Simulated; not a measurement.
**Charge state 0 of Ru_Al in AlN (F-43m)**

Wanted: the geometry of Ru_Al at charge 0 in AlN (F-43m), and the states that it brings. We take a cell of 54 host atoms with 1 Al taken out and 1 Ru put in.

Method: plane-wave PAW DFT, r2SCAN; relaxation and single points of a defect supercell.

### 1. Starting point

The cell holds 54 atoms: 26 Al, 27 N and 1 Ru. Its edges and angles: a = 9.269 Å, b = 9.269 Å, c = 9.269 Å, α = 60.0°, β = 60.0°, γ = 60.0°. It derives from AlN (space group F-43m). Nearest the centre at fractional (0.333, 0.667, 0.667): Ru35 at 0.00 Å, N34 at 1.89 Å, N30 at 1.89 Å, N18 at 1.89 Å, N36 at 1.89 Å, Al23 at 3.09 Å, Al31 at 3.09 Å, Al5 at 3.09 Å.

As a file:

```xyz
54
Lattice="0.0000 6.5542 6.5542 6.5542 0.0000 6.5542 6.5542 6.5542 0.0000" Properties=species:S:1:pos:R:3 pbc="T T T"
Al    0.0000    0.0000    0.0000
N     1.0924    1.0924    1.0924
Al    2.1847    2.1847    0.0000
N     3.2771    3.2771    1.0924
Al    4.3695    4.3695    0.0000
N     5.4618    5.4618    1.0924
Al    2.1847    0.0000    2.1847
N     3.2771    1.0924    3.2771
Al    4.3695    2.1847    2.1847
N     5.4618    3.2771    3.2771
Al    6.5542    4.3695    2.1847
N     7.6466    5.4618    3.2771
Al    4.3695    0.0000    4.3695
N     5.4618    1.0924    5.4618
Al    6.5542    2.1847    4.3695
N     7.6466    3.2771    5.4618
Al    8.7389    4.3695    4.3695
N     9.8313    5.4618    5.4618
Al    0.0000    2.1847    2.1847
N     1.0924    3.2771    3.2771
Al    2.1847    4.3695    2.1847
N     3.2771    5.4618    3.2771
Al    4.3695    6.5542    2.1847
N     5.4618    7.6466    3.2771
Al    2.1847    2.1847    4.3695
N     3.2771    3.2771    5.4618
Al    4.3695    4.3695    4.3695
N     5.4618    5.4618    5.4618
Al    6.5542    6.5542    4.3695
N     7.6466    7.6466    5.4618
Al    4.3695    2.1847    6.5542
N     5.4618    3.2771    7.6466
Al    6.5542    4.3695    6.5542
N     7.6466    5.4618    7.6466
Ru    8.7389    6.5542    6.5542
N     9.8313    7.6466    7.6466
Al    0.0000    4.3695    4.3695
N     1.0924    5.4618    5.4618
Al    2.1847    6.5542    4.3695
N     3.2771    7.6466    5.4618
Al    4.3695    8.7389    4.3695
N     5.4618    9.8313    5.4618
Al    2.1847    4.3695    6.5542
N     3.2771    5.4618    7.6466
Al    4.3695    6.5542    6.5542
N     5.4618    7.6466    7.6466
Al    6.5542    8.7389    6.5542
N     7.6466    9.8313    7.6466
Al    4.3695    4.3695    8.7389
N     5.4618    5.4618    9.8313
Al    6.5542    6.5542    8.7389
N     7.6466    7.6466    9.8313
Al    8.7389    8.7389    8.7389
N     9.8313    9.8313    9.8313
```

The host's dielectric constants go in as inputs: 4.64 for the electrons alone, 8.51 with the ions, computed on the host (DFPT, PBEsol, on the r2SCAN cell), and a cell off the functional's own equilibrium shifts the ionic part.

The cell's shortest repeat is 9.3 Å.

The run is spin-polarised, with the moment locked to 5 μB.

### 2. Relaxing the atoms, r2SCAN

Each atom starts 0.05 Å or so off its site in a random direction: a symmetric start keeps its symmetry, and would miss off-centre moves and Jahn–Teller distortions. Forces are taken at one point at (¼, ¼, ¼). The moment is locked at 5 μB to get this spin state; other moments, where tried, are runs of their own.

Contents of q0_M5.relax/input.yaml:

```yaml
crystal:
  lattice:
    - [0.0, 6.55418986, 6.55418986]
    - [6.55418986, 0.0, 6.55418986]
    - [6.55418986, 6.55418986, 0.0]
  atoms:
    - { symbol: Al, position: [0.0, 0.0, 0.0] }
    - { symbol: "N", position: [0.08333333, 0.08333333, 0.08333333] }
    - { symbol: Al, position: [0.0, 0.0, 0.33333333] }
    - { symbol: "N", position: [0.08333333, 0.08333333, 0.41666667] }
    - { symbol: Al, position: [0.0, 0.0, 0.66666667] }
    - { symbol: "N", position: [0.08333333, 0.08333333, 0.75] }
    - { symbol: Al, position: [0.0, 0.33333333, 0.0] }
    - { symbol: "N", position: [0.08333333, 0.41666667, 0.08333333] }
    - { symbol: Al, position: [0.0, 0.33333333, 0.33333333] }
    - { symbol: "N", position: [0.08333333, 0.41666667, 0.41666667] }
    - { symbol: Al, position: [0.0, 0.33333333, 0.66666667] }
    - { symbol: "N", position: [0.08333333, 0.41666667, 0.75] }
    - { symbol: Al, position: [0.0, 0.66666667, 0.0] }
    - { symbol: "N", position: [0.08333333, 0.75, 0.08333333] }
    - { symbol: Al, position: [0.0, 0.66666667, 0.33333333] }
    - { symbol: "N", position: [0.08333333, 0.75, 0.41666667] }
    - { symbol: Al, position: [0.0, 0.66666667, 0.66666667] }
    - { symbol: "N", position: [0.08333333, 0.75, 0.75] }
    - { symbol: Al, position: [0.33333333, 0.0, 0.0] }
    - { symbol: "N", position: [0.41666667, 0.08333333, 0.08333333] }
    - { symbol: Al, position: [0.33333333, 0.0, 0.33333333] }
    - { symbol: "N", position: [0.41666667, 0.08333333, 0.41666667] }
    - { symbol: Al, position: [0.33333333, 0.0, 0.66666667] }
    - { symbol: "N", position: [0.41666667, 0.08333333, 0.75] }
    - { symbol: Al, position: [0.33333333, 0.33333333, 0.0] }
    - { symbol: "N", position: [0.41666667, 0.41666667, 0.08333333] }
    - { symbol: Al, position: [0.33333333, 0.33333333, 0.33333333] }
    - { symbol: "N", position: [0.41666667, 0.41666667, 0.41666667] }
    - { symbol: Al, position: [0.33333333, 0.33333333, 0.66666667] }
    - { symbol: "N", position: [0.41666667, 0.41666667, 0.75] }
    - { symbol: Al, position: [0.33333333, 0.66666667, 0.0] }
    - { symbol: "N", position: [0.41666667, 0.75, 0.08333333] }
    - { symbol: Al, position: [0.33333333, 0.66666667, 0.33333333] }
    - { symbol: "N", position: [0.41666667, 0.75, 0.41666667] }
    - { symbol: Ru, position: [0.33333333, 0.66666667, 0.66666667], spin: 5.0 }
    - { symbol: "N", position: [0.41666667, 0.75, 0.75] }
    - { symbol: Al, position: [0.66666667, 0.0, 0.0] }
    - { symbol: "N", position: [0.75, 0.08333333, 0.08333333] }
    - { symbol: Al, position: [0.66666667, 0.0, 0.33333333] }
    - { symbol: "N", position: [0.75, 0.08333333, 0.41666667] }
    - { symbol: Al, position: [0.66666667, 0.0, 0.66666667] }
    - { symbol: "N", position: [0.75, 0.08333333, 0.75] }
    - { symbol: Al, position: [0.66666667, 0.33333333, 0.0] }
    - { symbol: "N", position: [0.75, 0.41666667, 0.08333333] }
    - { symbol: Al, position: [0.66666667, 0.33333333, 0.33333333] }
    - { symbol: "N", position: [0.75, 0.41666667, 0.41666667] }
    - { symbol: Al, position: [0.66666667, 0.33333333, 0.66666667] }
    - { symbol: "N", position: [0.75, 0.41666667, 0.75] }
    - { symbol: Al, position: [0.66666667, 0.66666667, 0.0] }
    - { symbol: "N", position: [0.75, 0.75, 0.08333333] }
    - { symbol: Al, position: [0.66666667, 0.66666667, 0.33333333] }
    - { symbol: "N", position: [0.75, 0.75, 0.41666667] }
    - { symbol: Al, position: [0.66666667, 0.66666667, 0.66666667] }
    - { symbol: "N", position: [0.75, 0.75, 0.75] }
  host:
    repeats: [3, 3, 3]
    atoms:
      - { symbol: Al, position: [0.0, 0.0, 0.0] }
      - { symbol: "N", position: [0.25, 0.25, 0.25] }
basis:
  ecutwfc: 500
  xc_grid: 2
hamiltonian:
  xc: r2scan
  pseudopotentials: { kind: paw, paw: { folder: soft_1 } }
kpoints:
  mp_grid: { grid: [1, 1, 1], shift: [0.25, 0.25, 0.25] }
magnetization:
  spin_polarized: true
  initial_magnetization: 5
  spin_locking: { lock_magnetization: hard }
scf:
  occupations: { method: fixed }
  max_iter: 100
output:
  forces: true
  charged_corrections:
    epsilon: 4.64
    static_epsilon: 8.51
    defect_position: [0.333333, 0.666667, 0.666667]
relax:
  f_tol: 0.02
  max_steps: 80
  random_displacement: { amplitude: 0.05, seed: 7764 }
checkpoint:
  write: "../q0_M5.relax.run"
  compress: false
  write_wavefunctions: true
  write_every: 100000
```

Run with:

```
$ dft run input.yaml --threads 4 --pin off --max-ram 7536MiB --backend cpu --events-out ev --progress --plain --runs-dir out
```

Numbers of over 12 decimals in the logs are rounded to 6 here.

The program printed:

```text
[... repeated set-up lines and file paths are left out, and long positions are rounded to six places ...]
Warning: This run holds its total moment fixed (magnetization.spin_locking.lock_magnetization: hard) and mixes its density by anderson or broyden (scf.mixing.algorithm, typed or taken by auto). [...]
Engine: dft, aarch64-unknown-linux-gnu
Pseudopotentials: kind: paw
Pseudopotential: Al, paw, valence charge 3, recommended cutoff 500 eV (meta_gga), soft_1/Al.paw
Pseudopotential: N, paw, valence charge 5, recommended cutoff 500 eV (meta_gga), soft_1/N.paw
Pseudopotential: Ru, paw, valence charge 16, recommended cutoff 500 eV (meta_gga), soft_1/Ru.paw
Functional definition: r2SCAN
  parameter k0 = 0.174
  parameter k1 = 0.065
  parameter a1 = 4.9479
  exchange = r2scan_x(k0 = k0, k1 = k1, a1 = a1)
  correlation = r2scan_c
Crystal: 54 atoms, lattice volume = 563.102 Å³
Basis set: ecut = 500 eV, 14331 PW (Γ), exchange–correlation on 144×144×144 points (8 copies of the dense FFT grid, shifted against one another)
Bands: 171, of which v1, the nominal top of the filled ones, is band 115 counted from 1 (114 counted from 0)
Symmetry: 1 space group operations
k-points: 1
Non-local potential: Al, projectors of the file, l = 0: 2, l = 1: 2, l = 2: 1
Non-local potential: N, projectors of the file, l = 0: 2, l = 1: 2, l = 2: 1
Non-local potential: Ru, projectors of the file, l = 0: 3, l = 1: 2, l = 2: 2, l = 3: 1
PAW form: soft (Blöchl's): semilocal exchange-correlation on the pseudo side does not see the compensation charge
PAW frozen core: Al, regenerated for the run's functional (the file was generated under x = pbe(κ = 0.804, μ = 0.219515), c = pbe(β = 0.066725))
PAW frozen core: N, regenerated for the run's functional (the file was generated under x = pbe(κ = 0.804, μ = 0.219515), c = pbe(β = 0.066725))
PAW frozen core: Ru, regenerated for the run's functional (the file was generated under x = pbe(κ = 0.804, μ = 0.219515), c = pbe(β = 0.066725))
PAW one-centre angular grid: Al, 302 points (default); XC on 160 Gauss nodes
PAW one-centre angular grid: N, 302 points (default); XC on 160 Gauss nodes
PAW one-centre angular grid: Ru, 590 points (default); XC on 160 Gauss nodes
Initial density: superposition of atomic densities (chi_scale 0.1, normalization cell, long waves kept (reshape's long-wave potential 0.04 eV rms))
Starting moments: Σ|m| = 5 μB on 1 of 54 sites
Initial wavefunctions: pseudopotential atomic-orbital guess
Functional: x = r2scan, c = r2scan; τ floored in thin density (d = 2e-4 eV/Å³)
SCF iter   1: F=—  HF=-30434.535922 eV  |F-HF|=—  |Δ(HF+E_count)|=         —  Δρ=7.61e-2 (↑7.61e-2 ↓6.98e-2)  dr2=1.37e2  dr2_τ=3.91e0  dr2_m=2.60e0  M=5.000 μB ∫|m|=5.008 μB  β_m=1.20  ethr=3.10e-3  ⟨swp⟩=5.0  Hψ=1102  notcnv=0  defer=101
preconditioner: auto → Resta (q_TF=auto, 2.348 Å⁻¹)  ε∞=3.4  [insulator: Δε(μ)=0.667 eV  Ē_g=15.066 eV  n_scr=136 (ndim 8)  ℏωp=23.3 eV  f_vac=0.000  ε∞_Penn≈3.4]
spin=Collinear: Resta preconditioning applied to the charge; magnetization (m = ρ↑ − ρ↓) channel mixes plain (no charge-response kernel on spin).
SCF iter   2: F=—  HF=-30408.929278 eV  |F-HF|=—  |Δ(HF+E_count)|=    2.56e1  Δρ=3.60e-2 (↑3.60e-2 ↓3.50e-2)  dr2=3.50e1  dr2_τ=3.40e-1  dr2_m=5.44e-2  M=5.000 μB ∫|m|=5.032 μB  β_m=1.20  ethr=3.10e-3  ⟨swp⟩=3.0  Hψ=603  notcnv=0  defer=107  κ⁻¹=1.0e0(r=1)
SCF iter   3: F=—  HF=-30405.079504 eV  |F-HF|=—  |Δ(HF+E_count)|=    3.85e0  Δρ=1.95e-2 (↑1.81e-2 ↓1.95e-2)  dr2=5.37e0  dr2_τ=5.48e-2  dr2_m=7.51e-2  M=5.000 μB ∫|m|=5.047 μB  β_m=1.20  ethr=3.10e-3  ⟨swp⟩=2.5  Hψ=529  notcnv=0  defer=107  κ⁻¹=8.0e-2(r=2)
SCF iter   4: F=—  HF=-30405.415791 eV  |F-HF|=—  |Δ(HF+E_count)|=   3.36e-1  Δρ=1.26e-2 (↑1.26e-2 ↓1.24e-2)  dr2=1.89e0  dr2_τ=2.94e-2  dr2_m=5.22e-3  M=5.000 μB ∫|m|=5.042 μB  β_m=1.20  ethr=2.34e-3  ⟨swp⟩=2.0  Hψ=368  notcnv=0  defer=108  κ⁻¹=1.5e-2(r=3)
SCF iter   5: F=—  HF=-30405.714030 eV  |F-HF|=—  |Δ(HF+E_count)|=   2.98e-1  Δρ=5.54e-3 (↑5.54e-3 ↓5.50e-3)  dr2=3.86e-1  dr2_τ=5.69e-3  dr2_m=3.58e-4  M=5.000 μB ∫|m|=5.039 μB  β_m=1.20  ethr=8.26e-4  ⟨swp⟩=2.0  Hψ=251  notcnv=0  defer=109  κ⁻¹=1.9e-3(r=4)
SCF iter   6: F=—  HF=-30405.745002 eV  |F-HF|=—  |Δ(HF+E_count)|=   3.10e-2  Δρ=1.85e-3 (↑1.67e-3 ↓1.85e-3)  dr2=4.18e-2  dr2_τ=1.72e-3  dr2_m=1.75e-3  M=5.000 μB ∫|m|=5.036 μB  β_m=1.20  ethr=1.68e-4  ⟨swp⟩=2.5  Hψ=443  notcnv=0  defer=109  κ⁻¹=1.0e-3(r=5)
SCF iter   7: F=—  HF=-30405.756832 eV  |F-HF|=—  |Δ(HF+E_count)|=   1.18e-2  Δρ=6.99e-4 (↑6.96e-4 ↓6.99e-4)  dr2=5.86e-3  dr2_τ=1.25e-4  dr2_m=7.07e-5  M=5.000 μB ∫|m|=5.035 μB  β_m=1.20  ethr=1.83e-5  ⟨swp⟩=2.0  Hψ=366  notcnv=0  defer=109  κ⁻¹=6.3e-5(r=6)
SCF iter   8: F=—  HF=-30405.757347 eV  |F-HF|=—  |Δ(HF+E_count)|=   5.15e-4  Δρ=4.53e-4 (↑4.44e-4 ↓4.53e-4)  dr2=2.20e-3  dr2_τ=4.16e-5  dr2_m=9.09e-6  M=5.000 μB ∫|m|=5.035 μB  β_m=1.20  ethr=2.56e-6  ⟨swp⟩=2.5  Hψ=409  notcnv=0  defer=109  κ⁻¹=9.8e-6(r=7)
SCF iter   9: F=—  HF=-30405.757993 eV  |F-HF|=—  |Δ(HF+E_count)|=   6.46e-4  Δρ=1.02e-4 (↑8.64e-5 ↓1.02e-4)  dr2=1.20e-4  dr2_τ=2.54e-6  dr2_m=1.26e-5  M=5.000 μB ∫|m|=5.034 μB  β_m=1.20  ethr=9.63e-7  ⟨swp⟩=2.0  Hψ=474  notcnv=0  defer=109  κ⁻¹=1.1e-6(r=8)
[...]
relax step   1: F+E_penalty+E_count = -30405.75806065 eV  Δ(F+E_penalty+E_count) = +0.000e0 eV  max|allowed force component| = 4.526e0 eV/Å  Δτ_max = 0.0000 Å  (11 SCF iters, dr2 threshold 1.00e-5 eV, accepted)
[...]
relax step   2: F+E_penalty+E_count = -30408.28481029 eV  Δ(F+E_penalty+E_count) = -2.527e0 eV  max|allowed force component| = 1.641e0 eV/Å  Δτ_max = 0.1265 Å  (8 SCF iters, dr2 threshold 1.00e-4 eV, accepted)
relax step   3: F+E_penalty+E_count = -30408.90217193 eV  Δ(F+E_penalty+E_count) = -6.174e-1 eV  max|allowed force component| = 1.740e-1 eV/Å  Δτ_max = 0.0876 Å  (7 SCF iters, dr2 threshold 1.00e-4 eV, accepted)
relax step   4: F+E_penalty+E_count = -30408.90749275 eV  Δ(F+E_penalty+E_count) = -5.321e-3 eV  max|allowed force component| = 4.224e-2 eV/Å  Δτ_max = 0.0096 Å  (7 SCF iters, dr2 threshold 1.89e-6 eV, accepted)
[...]
relax step   5: F+E_penalty+E_count = -30408.90824526 eV  Δ(F+E_penalty+E_count) = -7.525e-4 eV  max|allowed force component| = 1.162e-2 eV/Å  Δτ_max = 0.0028 Å  (7 SCF iters, accepted)
NSCF: frozen V_eff on 1 k-points
the band table was solved once a step of the walk had ended and its energy, with any forces and stress, was formed, with the checks that follow a solve (1952 applications of the Hamiltonian). They found nothing against the state; [...]
iter 1 solved again at ethr=3.57e-11 eV; its pass at ethr=3.10e-3 eV (dr2=8.17e-8 eV) is discarded
SCF iter   1: F=—  HF=-30408.908245 eV  |F-HF|=—  |Δ(HF+E_count)|=         —  Δρ=2.27e-6 (↑2.18e-6 ↓2.27e-6)  dr2=8.17e-8  dr2_τ=9.27e-10  dr2_m=8.45e-10  M=5.000 μB ∫|m|=5.037 μB  β_m=1.20  ethr=3.57e-11  ⟨swp⟩=1.0  Hψ=952  notcnv=0
SCF iter   2: F=-30408.908245 eV  HF=-30408.908245 eV  |F-HF|=1.44e-8  |Δ(HF+E_count)|=   9.36e-9  Δρ=1.55e-6 (↑1.54e-6 ↓1.55e-6)  dr2=3.64e-8  dr2_τ=4.10e-10  dr2_m=7.01e-11  M=5.000 μB ∫|m|=5.037 μB  ethr=3.57e-11  ⟨swp⟩=3.0  Hψ=695  notcnv=0
SCF 6 converged in 2 iterations: F = -30408.908245 eV  dr2 = 3.64e-8
NSCF: frozen V_eff on 1 k-points
the band table was solved once a step of the walk had ended and its energy, with any forces and stress, was formed, with the checks that follow a solve (1324 applications of the Hamiltonian). They found nothing against the state; [...]
SCF converged after 2 iterations
Stability not checked: this state was not tested for a lower state beside it, because the mixer in use, unlike msr1, does not test its closes by its own steps (another_mixer; see scf.mixing.algorithm and scf.lower_state_search)
Magnetization: 5.0000 μB (117.0000 up, 112.0000 down)
Absolute magnetization: 5.0381 μB (∫|ρ↑−ρ↓|, with the PAW one-centre terms)
Spin contamination: 0.0129 ħ² per cell (⟨S²⟩ above its minimum at these occupations)
Per-site moments (μB) at R_I (Å): [(0.000193493, 0.779487), (-0.000161073, 0.779673), (0.000188237, 0.779485), [... 51 left out ...]
Free energy (F): -30408.908245 eV
Harris-Foulkes:  -30408.908245 eV  (|F-HF|=1.44e-8)
Internal energy: -30408.908245 eV  (E = F + TS)
E sigma→0 (E₀):  -30408.908245 eV
Fermi energy:    8.859709 (↑ 8.859709, ↓ 6.986872) eV
--- Per-component energies (eV) ---
  E_band       = 69.416616
  E_kinetic    = 4704.753133
  E_local      = -8418.897833  (includes V_loc(G=0)·N_el)
  E_nonlocal   = 1584.340031
  E_hartree    = 3180.258552
  E_xc         = -2726.625889
  E_vxc        = -3387.898375  (∫ρ·V_xc dr)
  E_paw        = -19382.407455  (= ΣΔE_a)
  E_vpaw       = -958.925388  (= ΣTr[D̂ρ^β])
  E_aug_tail   = 0.000422  (compensation charges beyond the density's cutoff)
  E_vtau       = 185.528067  (kinetic-family band-sum trace: ∫τ·v_τ [+ j·A + Jᵃ·Aᵃ] dr)
  E_ewald      = -9347.657194
  E_core_change = -2.672012  (= ΣΔE_core)
  E_smearing   = -0.000000  (= −TS)
  E_closure    = 0.000000  (closes the sum)
  Σ components = -30408.908245   (vs F -30408.908245, Δ=0.00e0)
--- Forces (eV/Å), atoms counted from 1 ---
  atom   1  Al    -0.00249802    -0.00102560    -0.00247695
  atom   2  N      0.00297429     0.00227864     0.00065662
  [... 2 atoms left out ...]
  atom   5  Al    -0.00277700    -0.00123892    -0.00120613
  [... 7 atoms left out ...]
  atom  13  Al    -0.00207921    -0.00085082    -0.00646230
  [... 4 atoms left out ...]
  atom  18  N      0.00272517     0.00202146     0.00651883
  [... 4 atoms left out ...]
  atom  23  Al    -0.00336913    -0.00162541     0.00070262
  [... 6 atoms left out ...]
  atom  30  N      0.00947257    -0.00166776     0.00407984
  atom  31  Al    -0.00579265    -0.00030886    -0.00469838
  [... 2 atoms left out ...]
  atom  34  N      0.00889347     0.00200857    -0.00223830
  atom  35  Ru    -0.00544188     0.00644646     0.00137315
  atom  36  N      0.00108023    -0.00467978    -0.00050542
  [... 16 atoms left out ...]
  atom  53  Al    -0.01151209    -0.00403121    -0.00253560
  [... 1 atom left out ...]
  max |Σ_I F_I| component: 1.53e-2 eV/Å
--- Band table (eV) ---
  k-point 0 ↑: bands = ["-68.3077", "-37.6446", "-37.5986", "-37.5983", [... 163 left out ...] "18.4178", "18.8164", "19.2379", "19.2386"]
  k-point 0 ↓: bands = ["-65.2671", "-34.3829", "-34.3810", "-34.3809", [... 163 left out ...] "18.5151", "18.9327", "19.2772", "19.2779"]
--- Relaxed structure (5 steps of the walk, 5 accepted, 0 SCFs on fresh bases) ---
  F+E_penalty+E_count = -30408.90824526 eV   max|allowed force component| = 1.162e-2 eV/Å
  atoms:
    - { symbol: Al, position: [0.000125, 0.000603, -0.000545] }
    - { symbol: N, position: [0.083807, 0.084041, 0.082896] }
    [... 2 atoms left out ...]
    - { symbol: Al, position: [-0.001662, 0.003835, 0.665345] }
    [... 7 atoms left out ...]
    - { symbol: Al, position: [-0.001605, 0.666497, 0.002669] }
    [... 4 atoms left out ...]
    - { symbol: N, position: [0.061418, 0.758101, 0.756974] }
    [... 4 atoms left out ...]
    - { symbol: Al, position: [0.332933, 0.003375, 0.665426] }
    [... 6 atoms left out ...]
    - { symbol: N, position: [0.424478, 0.395072, 0.756930] }
    - { symbol: Al, position: [0.332961, 0.666552, 0.002285] }
    [... 2 atoms left out ...]
    - { symbol: N, position: [0.424540, 0.758097, 0.393867] }
    - { symbol: Ru, position: [0.333332, 0.667091, 0.665842] }
    - { symbol: N, position: [0.424116, 0.757624, 0.756555] }
    [... 16 atoms left out ...]
    - { symbol: Al, position: [0.669829, 0.666554, 0.665449] }
    [... 1 atom left out ...]
```

Wall time 1.8 min (4 threads of Arm Neoverse V1, shared host); peak memory 1.9 GiB.

Step by step:

| step | energy less that of the first step (eV) | largest force component (eV/Å) |
| --- | --- | --- |
| 1 | 0.0000 | 4.5259 |
| 2 | -2.5267 | 1.6412 |
| 3 | -3.1441 | 0.1740 |
| 4 | -3.1494 | 0.0422 |
| 5 | -3.1502 | 0.0116 |

The atoms that moved most (Å, from the sites as typed, ahead of the random displacement, the mean shift of all atoms taken out):

| atom | dx | dy | dz | length |
| --- | --- | --- | --- | --- |
| N34 | -0.097 | -0.096 | 0.099 | 0.168 |
| N18 | 0.099 | -0.096 | -0.096 | 0.168 |
| N30 | -0.096 | 0.098 | -0.096 | 0.168 |
| N36 | 0.093 | 0.093 | 0.093 | 0.161 |
| Al29 | -0.020 | -0.008 | -0.020 | 0.029 |
| Al33 | -0.020 | -0.020 | -0.008 | 0.029 |
| Al17 | -0.008 | -0.020 | -0.020 | 0.029 |
| Al5 | 0.016 | -0.018 | 0.008 | 0.026 |

The largest force component ends at 0.0116 eV/Å, within the tolerance of 0.02 eV/Å. The energy fell by 3.15 eV, counted from the randomly displaced start.

Neighbours of Ru35 at the end:

| atom | distance (Å) |
| --- | --- |
| N18 | 2.058 |
| N34 | 2.058 |
| N30 | 2.059 |
| N36 | 2.059 |
| Al17 | 3.113 |
| Al33 | 3.113 |
| Al21 | 3.113 |
| Al5 | 3.113 |
| Al23 | 3.113 |
| Al13 | 3.113 |
| Al29 | 3.114 |
| Al51 | 3.114 |
| Al25 | 3.114 |
| Al47 | 3.114 |
| Al31 | 3.114 |
| Al53 | 3.115 |

(Part 1 of 2 ends here.)

[Logs are printed without paths, hosts, clocks, repeated set-up lines and the standing remarks that a program may print on its own settings, such as how far it seeks lower states.]

[Hosts, paths, dates, database ids (printed as entryN), source tags and the programs' standing remarks are cut or masked in the printed files.]

[A defect's name tells the site on which it was built; relaxed atoms can leave that site.]

[For some hosts the program warned that the k-mesh of the response run may be too coarse for force constants and the static dielectric constant; such warnings are not shown here.]
